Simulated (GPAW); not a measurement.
Records of electronic-structure calculations.

```cif
data_bao2
_symmetry_space_group_name_H-M 'I4/mmm'
_symmetry_Int_Tables_number 139
_cell_length_a 3.8016
_cell_length_b 3.8016
_cell_length_c 6.7786
_cell_angle_alpha 90.000
_cell_angle_beta 90.000
_cell_angle_gamma 90.000
_cell_volume 97.97
loop_
_atom_site_label
_atom_site_type_symbol
_atom_site_symmetry_multiplicity
_atom_site_Wyckoff_symbol
_atom_site_fract_x
_atom_site_fract_y
_atom_site_fract_z
_atom_site_occupancy
Ba1 Ba 2 a 0.00000 0.00000 0.00000 1
O1 O 4 e 0.00000 0.00000 0.39070 1
_calc_subject 'BaO2 (I4/mmm): one start, several treatments of the self-energy'
_calc_method 'DFT, LDA, plane waves, PAW (and 1 further level or step)'
_calc_program 'GPAW 26.7.0'
_calc_settings_of_one_run 'cutoff 600 eV, GPAW PAW setups 1.2.1 data release, 4×4×4 k-mesh, nbands 121'
_calc_cost '4 runs, 3.2 min in all on 4 MPI ranks of Arm Neoverse V1, shared host (the runs of this entry)'
_calc_notes 'The cell and positions come from the Crystallography Open Database and are kept as given unless a step says otherwise. Limits: no spin-orbit coupling. Bands and cutoff are finite, so the gap is not at the basis limit. The miss can reach some tenths of an eV and take either sign; the mesh is an error of its own.'
_calc_g0w0_godby_needs_plasmon_pole '3.765 eV'
_calc_g0w0_full_frequency_hilbert_transform '3.785 eV'
_calc_g0w0_multipole '3.735 eV'
_calc_known_limits 'not at the basis limit; no spin-orbit coupling'
```

[Paths, hosts, dates, memory and timing lines, banners, echoed tables and standing remarks are left out of the program output.]

[Logs are printed without paths, hosts, clocks, repeated set-up lines and the standing remarks that a program may print on its own settings, such as how far it seeks lower states.]

[Runs of the session that timed out or met a known fault of the program may be left out.]

[Hosts, paths, dates, database ids (printed as entryN), source tags and the programs' standing remarks are cut or masked in the printed files.]
